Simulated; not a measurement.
Entries from a set of simulations; values are calculated unless marked as measured.

### Bands by layer and vacuum level of monolayer T-TiS2

The cell holds 3 atoms: 2 S and 1 Ti. Its edges and angles: a = 3.412 Å, b = 3.412 Å, c = 17.848 Å, α = 90.0°, β = 90.0°, γ = 120.0°. It derives from TiS2. How the cell was made: sheets cut from a layered crystal; 1 sheet; biaxial strain (%): 0.; then relaxed. Regions: L1, 1 atom (1 S); L2, 1 atom (1 Ti); L3, 1 atom (1 S). Vacuum lies along c.

```yaml
method: DFT, PBEsol, plane-wave PAW, scalar-relativistic; PAW set soft_1
program: unnamed code
settings_of_one_run: cutoff 420 eV, 12×12×1 k-mesh, Fermi-Dirac occupations, smearing width 0.02 eV, photon energies (21.2, 40.8, 1486.7, 2150, 9251.7) eV, gaussian fwhm 0.6 eV, lorentzian fwhm at zero 0.05 eV, lorentzian slope 0.05 eV per eV, sample temperature 77 K, light linear, analyser angle 30 deg from the beam (unpolarised) or the polarisation (linear), emission gaussian fwhm 0.5 eV, DOS method Gaussian, spectral half width 0.2 eV, supercell matrix ([1, 0, 0], [0, 1, 0], [0, 0, 1]), primitive lattice ([3.412, 0.0, 0.0], [-1.706, 2.954879, 0.0], [0.0, 0.0, 17.8475]) Å, paw, PAW set soft 1
cost: 2 runs, 4.3 s in all on 4 threads of Arm Neoverse V2, shared host (the runs of this entry)
notes: The program’s warnings: xc potential rough in thin density. The affinity uses the Kohn–Sham gap, which is too small, so the true affinity is lower and the true ionisation potential usually higher.
ionisation_potential: 5.79 eV
electron_affinity_kohn_sham: 5.72 eV
```

The valence top of monolayer T-TiS2 lies 5.79 eV below the vacuum and the lowest empty level 5.72 eV. The gap on the path is indirect, from Γ to M.

[Logs are printed without paths, hosts, clocks, repeated set-up lines and the standing remarks that a program may print on its own settings, such as how far it seeks lower states.]

[Hosts, paths, dates, database ids (printed as entryN), source tags and the programs' standing remarks are cut or masked in the printed files.]

[Maps of the electrostatic potential energy from the program leave out the sawtooth potential of an applied field or a dipole correction, so their vacuum need not be flat; work functions include it.]
